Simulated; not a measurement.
**Charge state +1 of V_Mg in MgS (F-43m)**

Wanted: the geometry of V_Mg at charge +1 in MgS (F-43m), and the states that it brings. We take a cell of 54 host atoms with 1 Mg taken out.

Main program and level: unnamed code; plane-wave PAW DFT, r2SCAN; relaxation and single points of a defect supercell at fixed charge in a uniform background.

## (1) Set-up

The cell holds 53 atoms: 26 Mg and 27 S. Its edges and angles: a = 12.014 Å, b = 12.014 Å, c = 12.014 Å, α = 60.0°, β = 60.0°, γ = 60.0°. It derives from MgS (space group F-43m). Nearest the centre at fractional (0.333, 0.667, 0.667): S34 at 2.45 Å, S30 at 2.45 Å, S18 at 2.45 Å, S35 at 2.45 Å, Mg29 at 4.00 Å, Mg33 at 4.00 Å, Mg13 at 4.00 Å, Mg25 at 4.00 Å. The cell carries charge +1.

As a file:

```xyz
53
Lattice="0.0000 8.4952 8.4952 8.4952 0.0000 8.4952 8.4952 8.4952 0.0000" Properties=species:S:1:pos:R:3 pbc="T T T"
Mg    0.0000    0.0000    0.0000
S     1.4159    1.4159    1.4159
Mg    2.8317    2.8317    0.0000
S     4.2476    4.2476    1.4159
Mg    5.6634    5.6634    0.0000
S     7.0793    7.0793    1.4159
Mg    2.8317    0.0000    2.8317
S     4.2476    1.4159    4.2476
Mg    5.6634    2.8317    2.8317
S     7.0793    4.2476    4.2476
Mg    8.4952    5.6634    2.8317
S     9.9110    7.0793    4.2476
Mg    5.6634    0.0000    5.6634
S     7.0793    1.4159    7.0793
Mg    8.4952    2.8317    5.6634
S     9.9110    4.2476    7.0793
Mg   11.3269    5.6634    5.6634
S    12.7427    7.0793    7.0793
Mg    0.0000    2.8317    2.8317
S     1.4159    4.2476    4.2476
Mg    2.8317    5.6634    2.8317
S     4.2476    7.0793    4.2476
Mg    5.6634    8.4952    2.8317
S     7.0793    9.9110    4.2476
Mg    2.8317    2.8317    5.6634
S     4.2476    4.2476    7.0793
Mg    5.6634    5.6634    5.6634
S     7.0793    7.0793    7.0793
Mg    8.4952    8.4952    5.6634
S     9.9110    9.9110    7.0793
Mg    5.6634    2.8317    8.4952
S     7.0793    4.2476    9.9110
Mg    8.4952    5.6634    8.4952
S     9.9110    7.0793    9.9110
S    12.7427    9.9110    9.9110
Mg    0.0000    5.6634    5.6634
S     1.4159    7.0793    7.0793
Mg    2.8317    8.4952    5.6634
S     4.2476    9.9110    7.0793
Mg    5.6634   11.3269    5.6634
S     7.0793   12.7427    7.0793
Mg    2.8317    5.6634    8.4952
S     4.2476    7.0793    9.9110
Mg    5.6634    8.4952    8.4952
S     7.0793    9.9110    9.9110
Mg    8.4952   11.3269    8.4952
S     9.9110   12.7427    9.9110
Mg    5.6634    5.6634   11.3269
S     7.0793    7.0793   12.7427
Mg    8.4952    8.4952   11.3269
S     9.9110    9.9110   12.7427
Mg   11.3269   11.3269   11.3269
S    12.7427   12.7427   12.7427
```

Known beforehand: the electronic dielectric constant, 4.14, and the static one, 6.73, computed on the host (DFPT, PBEsol, on the r2SCAN cell), and a cell off the functional's own equilibrium shifts the ionic part.

The cell's shortest repeat is 12.0 Å.

The total moment is held at 3 μB.

## (2) Relaxation, r2SCAN

Each atom starts 0.05 Å or so off its site in a random direction: a symmetric start keeps its symmetry, and would miss off-centre moves and Jahn–Teller distortions. Forces are taken at one point at (¼, ¼, ¼). The cell holds 1 electron fewer than the neutral one, with a uniform background that keeps it neutral on the whole. The moment is locked at 3 μB to get this spin state; other moments, where tried, are runs of their own.

qp1_M3.relax/input.yaml reads:

```yaml
crystal:
  lattice:
    - [0.0, 2.83172021, 2.83172021]
    - [2.83172021, 0.0, 2.83172021]
    - [2.83172021, 2.83172021, 0.0]
  atoms:
    - { symbol: Mg, position: [0.0, 0.0, 0.0] }
    - { symbol: S, position: [0.25, 0.25, 0.25] }
  supercell: [3, 3, 3]
  defects: [{ vacancy: 34 }]
total_charge: 1
basis:
  ecutwfc: 500
  xc_grid: 2
hamiltonian:
  xc: r2scan
  pseudopotentials: { kind: paw, paw: { folder: soft_1 } }
kpoints:
  mp_grid: { grid: [1, 1, 1], shift: [0.25, 0.25, 0.25] }
magnetization:
  spin_polarized: true
  initial_magnetization: 3
  spin_locking: { lock_magnetization: hard }
scf:
  occupations: { method: fixed }
  max_iter: 60
output:
  forces: true
  charged_corrections: { epsilon: 4.14, static_epsilon: 6.73 }
relax:
  f_tol: 0.02
  max_steps: 80
  random_displacement: { amplitude: 0.05, seed: 4853 }
checkpoint:
  write: "../qp1_M3.relax.run"
  compress: false
  write_wavefunctions: true
  write_every: 100000
```

Run with:

```
$ dft run input.yaml --threads 4 --pin off --max-ram 15073MiB --backend cpu --events-out ev --progress --plain --runs-dir out
```

Numbers of over 12 decimals in the logs are rounded to 6 here.

The program printed:

```text
[... repeated set-up lines and file paths are left out, and long positions are rounded to six places ...]
Warning: This run holds its total moment fixed (magnetization.spin_locking.lock_magnetization: hard) and mixes its density by anderson or broyden (scf.mixing.algorithm, typed or taken by auto). [...]
Engine: dft, aarch64-unknown-linux-gnu
Pseudopotentials: kind: paw
Pseudopotential: Mg, paw, valence charge 10, recommended cutoff 500 eV (meta_gga), soft_1/Mg.paw
Pseudopotential: S, paw, valence charge 6, recommended cutoff 500 eV (meta_gga), soft_1/S.paw
Functional definition: r2SCAN
  parameter k0 = 0.174
  parameter k1 = 0.065
  parameter a1 = 4.9479
  exchange = r2scan_x(k0 = k0, k1 = k1, a1 = a1)
  correlation = r2scan_c
Crystal: 53 atoms, lattice volume = 1226.153 Å³
Basis set: ecut = 500 eV, 30923 PW (Γ), exchange–correlation on 180×180×180 points (8 copies of the dense FFT grid, shifted against one another)
Bands: 265, of which v1, the nominal top of the filled ones, is band 211 counted from 1 (210 counted from 0)
Symmetry: 1 space group operations
k-points: 1
Non-local potential: Mg, projectors of the file, l = 0: 3, l = 1: 2, l = 2: 1
Non-local potential: S, projectors of the file, l = 0: 2, l = 1: 2, l = 2: 1
PAW form: soft (Blöchl's): semilocal exchange-correlation on the pseudo side does not see the compensation charge
PAW frozen core: Mg, regenerated for the run's functional (the file was generated under x = pbe(κ = 0.804, μ = 0.219515), c = pbe(β = 0.066725))
PAW frozen core: S, regenerated for the run's functional (the file was generated under x = pbe(κ = 0.804, μ = 0.219515), c = pbe(β = 0.066725))
PAW one-centre angular grid: Mg, 302 points (default); XC on 224 Gauss nodes
PAW one-centre angular grid: S, 302 points (default); XC on 160 Gauss nodes
Initial density: superposition of atomic densities (chi_scale 0.1, normalization cell, long waves kept (reshape's long-wave potential 0.18 eV rms))
Starting moments: Σ|m| = 3 μB on 53 of 53 sites
Initial wavefunctions: pseudopotential atomic-orbital guess
Functional: x = r2scan, c = r2scan; τ floored in thin density (d = 2e-4 eV/Å³)
SCF iter   1: F=—  HF=-74625.851497 eV  |F-HF|=—  |Δ(HF+E_count)|=         —  Δρ=2.73e-2 (↑1.92e-2 ↓2.73e-2)  dr2=2.42e1  dr2_τ=1.23e-1  dr2_m=6.47e-1  M=3.000 μB ∫|m|=3.136 μB  β_m=1.20  ethr=3.10e-3  ⟨swp⟩=5.0  Hψ=1536  notcnv=0  defer=98
preconditioner: auto → Resta (q_TF=auto, 2.283 Å⁻¹)  ε∞=3.2  [insulator: Δε(μ)=0.773 eV  Ē_g=10.525 eV  n_scr=258 (ndim 8)  ℏωp=15.5 eV  f_vac=0.001  ε∞_Penn≈3.2]
spin=Collinear: Resta preconditioning applied to the charge; magnetization (m = ρ↑ − ρ↓) channel mixes plain (no charge-response kernel on spin).
SCF iter   2: F=—  HF=-74625.785876 eV  |F-HF|=—  |Δ(HF+E_count)|=   6.56e-2  Δρ=1.60e-2 (↑1.60e-2 ↓1.50e-2)  dr2=1.22e1  dr2_τ=3.38e-2  dr2_m=1.35e-2  M=3.000 μB ∫|m|=3.337 μB  β_m=1.20  ethr=3.10e-3  ⟨swp⟩=2.5  Hψ=841  notcnv=0  defer=103  κ⁻¹=1.0e0(r=1)
SCF iter   3: F=—  HF=-74626.412370 eV  |F-HF|=—  |Δ(HF+E_count)|=   6.26e-1  Δρ=5.93e-3 (↑5.04e-3 ↓5.93e-3)  dr2=1.46e0  dr2_τ=9.01e-3  dr2_m=5.31e-2  M=3.000 μB ∫|m|=3.410 μB  β_m=1.20  ethr=2.89e-3  ⟨swp⟩=4.0  Hψ=930  notcnv=0  defer=102  κ⁻¹=9.1e-2(r=2)
SCF iter   4: F=—  HF=-74626.919725 eV  |F-HF|=—  |Δ(HF+E_count)|=   5.07e-1  Δρ=3.18e-3 (↑2.90e-3 ↓3.18e-3)  dr2=5.28e-1  dr2_τ=2.38e-3  dr2_m=3.88e-3  M=3.000 μB ∫|m|=3.316 μB  β_m=1.20  ethr=3.48e-4  ⟨swp⟩=3.0  Hψ=609  notcnv=0  defer=104  κ⁻¹=1.6e-2(r=3)
SCF iter   5: F=—  HF=-74627.030825 eV  |F-HF|=—  |Δ(HF+E_count)|=   1.11e-1  Δρ=1.37e-3 (↑1.37e-3 ↓1.12e-3)  dr2=7.30e-2  dr2_τ=5.24e-4  dr2_m=3.53e-3  M=3.000 μB ∫|m|=3.262 μB  β_m=1.20  ethr=1.25e-4  ⟨swp⟩=3.0  Hψ=648  notcnv=0  defer=105  κ⁻¹=5.9e-3(r=4)
SCF iter   6: F=—  HF=-74627.058969 eV  |F-HF|=—  |Δ(HF+E_count)|=   2.81e-2  Δρ=6.87e-4 (↑6.46e-4 ↓6.87e-4)  dr2=2.19e-2  dr2_τ=1.49e-4  dr2_m=2.96e-4  M=3.000 μB ∫|m|=3.273 μB  β_m=1.20  ethr=1.73e-5  ⟨swp⟩=3.0  Hψ=709  notcnv=0  defer=105  κ⁻¹=5.7e-4(r=5)
SCF iter   7: F=—  HF=-74627.062997 eV  |F-HF|=—  |Δ(HF+E_count)|=   4.03e-3  Δρ=4.55e-4 (↑4.50e-4 ↓4.55e-4)  dr2=7.74e-3  dr2_τ=4.66e-5  dr2_m=1.23e-4  M=3.000 μB ∫|m|=3.274 μB  β_m=1.20  ethr=5.21e-6  ⟨swp⟩=3.0  Hψ=646  notcnv=0  defer=105  κ⁻¹=2.4e-4(r=6)
SCF iter   8: F=—  HF=-74627.067373 eV  |F-HF|=—  |Δ(HF+E_count)|=   4.38e-3  Δρ=1.83e-4 (↑1.83e-4 ↓1.73e-4)  dr2=1.23e-3  dr2_τ=1.42e-5  dr2_m=3.65e-5  M=3.000 μB ∫|m|=3.267 μB  β_m=1.20  ethr=1.84e-6  ⟨swp⟩=3.0  Hψ=909  notcnv=0  defer=105  κ⁻¹=8.6e-5(r=7)
SCF iter   9: F=—  HF=-74627.068250 eV  |F-HF|=—  |Δ(HF+E_count)|=   8.76e-4  Δρ=1.23e-4 (↑9.96e-5 ↓1.23e-4)  dr2=5.81e-4  dr2_τ=5.44e-6  dr2_m=1.88e-5  M=3.000 μB ∫|m|=3.269 μB  β_m=1.20  ethr=2.93e-7  ⟨swp⟩=2.0  Hψ=614  notcnv=0  defer=105  κ⁻¹=2.6e-5(r=8)
SCF iter  10: F=—  HF=-74627.068405 eV  |F-HF|=—  |Δ(HF+E_count)|=   1.56e-4  Δρ=8.92e-5 (↑6.71e-5 ↓8.92e-5)  dr2=3.69e-4  dr2_τ=2.43e-6  dr2_m=8.28e-6  M=3.000 μB ∫|m|=3.269 μB  β_m=1.20  ethr=1.38e-7  ⟨swp⟩=2.0  Hψ=609  notcnv=0  defer=105  κ⁻¹=6.6e-6(r=8)
SCF iter  11: F=—  HF=-74627.068518 eV  |F-HF|=—  |Δ(HF+E_count)|=   1.13e-4  Δρ=5.46e-5 (↑3.78e-5 ↓5.46e-5)  dr2=1.12e-4  dr2_τ=1.14e-6  dr2_m=5.93e-6  M=3.000 μB ∫|m|=3.268 μB  β_m=1.20  ethr=8.75e-8  ⟨swp⟩=2.5  Hψ=644  notcnv=0  defer=105  κ⁻¹=3.0e-5(r=8)
SCF iter  12: F=—  HF=-74627.068548 eV  |F-HF|=—  |Δ(HF+E_count)|=   2.99e-5  Δρ=3.09e-5 (↑1.97e-5 ↓3.09e-5)  dr2=4.20e-5  dr2_τ=3.03e-7  dr2_m=1.91e-6  M=3.000 μB ∫|m|=3.268 μB  β_m=1.20  ethr=2.66e-8  ⟨swp⟩=2.0  Hψ=598  notcnv=0  defer=105  κ⁻¹=3.8e-5(r=8)
SCF iter  13: F=-74627.068556 eV  HF=-74627.068553 eV  |F-HF|=2.87e-6  |Δ(HF+E_count)|=   5.07e-6  Δρ=9.95e-6 (↑9.25e-6 ↓9.95e-6)  dr2=3.31e-6  dr2_τ=3.64e-8  dr2_m=5.01e-8  M=3.000 μB ∫|m|=3.268 μB  ethr=2.38e-9  ⟨swp⟩=3.0  Hψ=1708  notcnv=0
SCF 1 converged in 13 iterations: F = -74627.068556 eV  dr2 = 3.31e-6
  greatest PAW one-centre occupation: 1.000 electrons in one spin orbital (limit 2), on the Mg atom at site 12 (counted from 0), in its partial waves of l = 0
relax step   1: F+E_penalty+E_count = -74627.06855614 eV  Δ(F+E_penalty+E_count) = +0.000e0 eV  max|allowed force component| = 8.021e-1 eV/Å  Δτ_max = 0.0000 Å  (13 SCF iters, dr2 threshold 1.00e-5 eV, accepted)
[... the SCF cycles and remarks between the steps are left out from here to the last step ...]
relax step   2: F+E_penalty+E_count = -74627.80806752 eV  Δ(F+E_penalty+E_count) = -7.395e-1 eV  max|allowed force component| = 2.819e-1 eV/Å  Δτ_max = 0.1629 Å  (11 SCF iters, dr2 threshold 4.02e-5 eV, accepted)
[...]
SCF iter   6: F=—  HF=-74627.917593 eV  |F-HF|=—  |Δ(HF+E_count)|=   7.67e-6  Δρ=1.14e-5 (↑6.81e-6 ↓1.14e-5)  dr2=5.38e-6  dr2_τ=5.67e-8  dr2_m=3.94e-7  M=3.000 μB ∫|m|=3.329 μB  β_m=1.20  ethr=4.22e-9  ⟨swp⟩=2.0  Hψ=836  notcnv=0  defer=101  κ⁻¹=3.3e-3(r=5)
SCF iter   7: F=—  HF=-74627.917594 eV  |F-HF|=—  |Δ(HF+E_count)|=   9.92e-7  Δρ=6.54e-6 (↑4.63e-6 ↓6.54e-6)  dr2=2.48e-6  dr2_τ=1.13e-8  dr2_m=7.04e-8  M=3.000 μB ∫|m|=3.329 μB  β_m=1.20  ethr=1.28e-9  ⟨swp⟩=2.0  Hψ=711  notcnv=0  defer=101  κ⁻¹=4.6e-4(r=6)
SCF iter   8: F=—  HF=-74627.917594 eV  |F-HF|=—  |Δ(HF+E_count)|=   2.91e-8  Δρ=3.31e-6 (↑2.54e-6 ↓3.31e-6)  dr2=4.91e-7  dr2_τ=3.39e-9  dr2_m=1.53e-8  M=3.000 μB ∫|m|=3.329 μB  β_m=1.20  ethr=5.89e-10  ⟨swp⟩=2.0  Hψ=632  notcnv=0  defer=101  κ⁻¹=2.5e-4(r=7)
SCF iter   9: F=—  HF=-74627.917594 eV  |F-HF|=—  |Δ(HF+E_count)|=   1.76e-7  Δρ=3.48e-6 (↑1.61e-6 ↓3.48e-6)  dr2=5.70e-7  dr2_τ=3.85e-9  dr2_m=2.75e-8  M=3.000 μB ∫|m|=3.329 μB  β_m=1.20  ethr=1.17e-10  ⟨swp⟩=2.0  Hψ=642  notcnv=0  defer=101  κ⁻¹=5.2e-5(r=8)
SCF iter  10: F=—  HF=-74627.917594 eV  |F-HF|=—  |Δ(HF+E_count)|=   1.40e-9  Δρ=1.61e-6 (↑9.42e-7 ↓1.61e-6)  dr2=1.08e-7  dr2_τ=1.13e-9  dr2_m=6.76e-9  M=3.000 μB ∫|m|=3.329 μB  β_m=1.20  ethr=1.17e-10  ⟨swp⟩=2.0  Hψ=632  notcnv=0  defer=101  κ⁻¹=9.7e-5(r=8)
SCF iter  11: F=-74627.917594 eV  HF=-74627.917594 eV  |F-HF|=5.36e-9  |Δ(HF+E_count)|=   1.45e-8  Δρ=8.40e-7 (↑5.22e-7 ↓8.40e-7)  dr2=3.21e-8  dr2_τ=2.30e-10  dr2_m=1.37e-9  M=3.000 μB ∫|m|=3.329 μB  ethr=2.38e-11  ⟨swp⟩=4.0  Hψ=1488  notcnv=0
SCF 5 converged in 11 iterations: F = -74627.917594 eV  dr2 = 3.21e-8
relax step   5: F+E_penalty+E_count = -74627.91759421 eV  Δ(F+E_penalty+E_count) = -8.072e-4 eV  max|allowed force component| = 4.013e-3 eV/Å  Δτ_max = 0.0082 Å  (11 SCF iters, accepted)
NSCF: frozen V_eff on 1 k-points
the band table was solved once a step of the walk had ended and its energy, with any forces and stress, was formed, with the checks that follow a solve (2605 applications of the Hamiltonian). They found nothing against the state; [...]
iter 1 solved again at ethr=7.68e-12 eV; its pass at ethr=3.10e-3 eV (dr2=3.23e-8 eV) is discarded
SCF iter   1: F=—  HF=-74627.917594 eV  |F-HF|=—  |Δ(HF+E_count)|=         —  Δρ=8.40e-7 (↑5.23e-7 ↓8.40e-7)  dr2=3.22e-8  dr2_τ=2.31e-10  dr2_m=1.37e-9  M=3.000 μB ∫|m|=3.329 μB  β_m=1.20  ethr=7.68e-12  ⟨swp⟩=1.0  Hψ=1472  notcnv=0
SCF iter   2: F=-74627.917594 eV  HF=-74627.917594 eV  |F-HF|=9.11e-9  |Δ(HF+E_count)|=   5.73e-9  Δρ=5.70e-7 (↑4.28e-7 ↓5.70e-7)  dr2=2.46e-8  dr2_τ=5.16e-11  dr2_m=1.91e-10  M=3.000 μB ∫|m|=3.329 μB  ethr=7.64e-12  ⟨swp⟩=3.0  Hψ=1166  notcnv=0
SCF 6 converged in 2 iterations: F = -74627.917594 eV  dr2 = 2.46e-8
NSCF: frozen V_eff on 1 k-points
the band table was solved once a step of the walk had ended and its energy, with any forces and stress, was formed, with the checks that follow a solve (1801 applications of the Hamiltonian). They found nothing against the state; [...]
SCF converged after 2 iterations
Stability not checked: this state was not tested for a lower state beside it, because the mixer in use, unlike msr1, does not test its closes by its own steps (another_mixer; see scf.mixing.algorithm and scf.lower_state_search)
Magnetization: 3.0000 μB (212.0000 up, 209.0000 down)
Absolute magnetization: 3.3250 μB (∫|ρ↑−ρ↓|, with the PAW one-centre terms)
Spin contamination: 0.0210 ħ² per cell (⟨S²⟩ above its minimum at these occupations)
Per-site moments (μB) at R_I (Å): [(7.887775248961793e-6, 1.008001), (8.988863010213687e-5, 1.004238), (8.608306513116944e-6, 1.008340), [... 50 left out ...]
Free energy (F): -74627.917594 eV
Harris-Foulkes:  -74627.917594 eV  (|F-HF|=9.11e-9)
Internal energy: -74627.917594 eV  (E = F + TS)
E sigma→0 (E₀):  -74627.917594 eV
Fermi energy:    2.587438 (↑ 2.581187, ↓ 2.587438) eV
--- Per-component energies (eV) ---
  E_band       = -10167.527134
  E_kinetic    = 4691.268137
  E_local      = -52878.319244  (includes V_loc(G=0)·N_el)
  E_nonlocal   = 5994.642085
  E_hartree    = 18511.353682
  E_xc         = -2935.185603
  E_vxc        = -3364.190789  (∫ρ·V_xc dr)
  E_paw        = -24587.280644  (= ΣΔE_a)
  E_vpaw       = -1809.253209  (= ΣTr[D̂ρ^β])
  E_aug_tail   = -0.000518  (compensation charges beyond the density's cutoff)
  E_vtau       = 175.619746  (kinetic-family band-sum trace: ∫τ·v_τ [+ j·A + Jᵃ·Aᵃ] dr)
  E_ewald      = -23420.750378
  E_core_change = -3.645111  (= ΣΔE_core)
  E_smearing   = -0.000000  (= −TS)
  E_closure    = 0.000000  (closes the sum)
  E_deformation_potential = 10.246904  (in the stress; not in F)
  Σ components = -74627.917594   (vs F -74627.917594, Δ=0.00e0)
--- Forces (eV/Å), atoms counted from 1 ---
  atom   1  Mg     0.00169205    -0.00008196     0.00042166
  atom   2  S      0.00100416    -0.00057249     0.00111292
  [... 10 atoms left out ...]
  atom  13  Mg     0.00123949    -0.00050075    -0.00109347
  [... 4 atoms left out ...]
  atom  18  S     -0.00050908     0.00105094     0.00044772
  [... 4 atoms left out ...]
  atom  23  Mg    -0.00268993    -0.00006151    -0.00216488
  [... 1 atom left out ...]
  atom  25  Mg     0.00072249    -0.00018709    -0.00127503
  [... 4 atoms left out ...]
  atom  30  S     -0.00005686    -0.00137468    -0.00172099
  atom  31  Mg    -0.00278720    -0.00327601    -0.00135167
  [... 2 atoms left out ...]
  atom  34  S      0.00247889     0.00017769     0.00102638
  atom  35  S      0.00438247     0.00095696     0.00211670
  [... 10 atoms left out ...]
  atom  46  Mg    -0.00079065     0.00182331    -0.00076331
  [... 5 atoms left out ...]
  atom  52  Mg    -0.00071153    -0.00018737    -0.00249542
  [... 1 atom left out ...]
  max |Σ_I F_I| component: 1.95e-2 eV/Å
--- Charged-cell corrections in eV (Makov–Payne, q = +1.000 e, ε = 6.730) ---
  F (periodic)     = -74627.917594  (uncorrected; the corrections below are reported, never added to it)
  E_corr1          = +0.288690  (monopole, q²α_M/2εL)
  F Makov-Payne    = -74627.628904  (F + E_corr1; no measured alignment; for a localised charge, not one spread in a band: unchecked)
  no potential alignment in this run, which stands beside a crystal: run the host's input off dft write-host-input, and read the two finished runs by dft place-levels (neither reads a slab, a wire or a sheet, whose cell leaves a vacuum)
--- Band table (eV) ---
  k-point 0 ↑: bands = ["-73.9147", "-73.9145", "-73.9140", "-73.8731", [... 257 left out ...] "10.8156", "10.9910", "10.9912", "11.0157"]
  k-point 0 ↓: bands = ["-73.9157", "-73.9155", "-73.9149", "-73.8739", [... 257 left out ...] "10.8544", "11.0130", "11.0132", "11.0610"]
--- Relaxed structure (5 steps of the walk, 5 accepted, 0 SCFs on fresh bases) ---
  F+E_penalty+E_count = -74627.91759421 eV   max|allowed force component| = 4.013e-3 eV/Å
  atoms:
    - { symbol: Mg, position: [-0.001570, 0.000673, 0.001155] }
    - { symbol: S, position: [0.082128, 0.083430, 0.084007] }
    [... 10 atoms left out ...]
    - { symbol: Mg, position: [-0.000674, 0.662995, 0.007055] }
    [... 4 atoms left out ...]
    - { symbol: S, position: [0.060704, 0.757277, 0.757678] }
    [... 4 atoms left out ...]
    - { symbol: Mg, position: [0.328330, 0.010788, 0.662999] }
    [... 1 atom left out ...]
    - { symbol: Mg, position: [0.328836, 0.333560, 0.007018] }
    [... 4 atoms left out ...]
    - { symbol: S, position: [0.422981, 0.395322, 0.757627] }
    - { symbol: Mg, position: [0.328412, 0.662521, 0.011328] }
    [... 2 atoms left out ...]
    - { symbol: S, position: [0.423021, 0.757238, 0.395575] }
    - { symbol: S, position: [0.427371, 0.761474, 0.762002] }
    [... 10 atoms left out ...]
    - { symbol: Mg, position: [0.672354, 0.333565, 0.663391] }
    [... 5 atoms left out ...]
    - { symbol: Mg, position: [0.676588, 0.662454, 0.662911] }
    [... 1 atom left out ...]
```

The job ended after 5.3 min (4 threads of Arm Neoverse V2, shared host; peak memory 4.8 GiB).

Relaxation path:

| step | energy less that of the first step (eV) | largest force component (eV/Å) |
| --- | --- | --- |
| 1 | 0.0000 | 0.8021 |
| 2 | -0.7395 | 0.2819 |
| 3 | -0.8443 | 0.0657 |
| 4 | -0.8482 | 0.0251 |
| 5 | -0.8490 | 0.0040 |

The atoms that moved most (Å, from the sites as typed, ahead of the random displacement, the mean shift of all atoms taken out):

| atom | dx | dy | dz | length |
| --- | --- | --- | --- | --- |
| S35 | 0.192 | 0.194 | 0.193 | 0.335 |
| S18 | 0.120 | -0.126 | -0.125 | 0.215 |
| S34 | -0.125 | -0.124 | 0.120 | 0.213 |
| S30 | -0.124 | 0.119 | -0.123 | 0.211 |
| Mg52 | -0.075 | 0.053 | 0.054 | 0.106 |
| Mg31 | 0.054 | 0.055 | -0.072 | 0.106 |
| Mg23 | 0.054 | -0.073 | 0.054 | 0.105 |
| Mg17 | -0.058 | -0.030 | -0.031 | 0.073 |

The largest force component ends at 0.0040 eV/Å, within the tolerance of 0.02 eV/Å. The energy fell by 0.85 eV, counted from the randomly displaced start.

The atoms nearest to the centre after the run:

```csv
atom,distance (Å)
S34,2.659
S30,2.662
S18,2.674
S35,2.788
Mg50,4.036
Mg46,4.038
Mg33,4.041
Mg21,4.042
Mg29,4.045
Mg25,4.046
Mg5,4.049
Mg13,4.051
Mg17,4.052
Mg52,4.077
Mg23,4.083
Mg31,4.087
```

[end of part 1 of 2]

[Logs are printed without paths, hosts, clocks, repeated set-up lines and the standing remarks that a program may print on its own settings, such as how far it seeks lower states.]

[Hosts, paths, dates, database ids (printed as entryN), source tags and the programs' standing remarks are cut or masked in the printed files.]

[A defect's name tells the site on which it was built; relaxed atoms can leave that site.]

[For some hosts the program warned that the k-mesh of the response run may be too coarse for force constants and the static dielectric constant; such warnings are not shown here.]
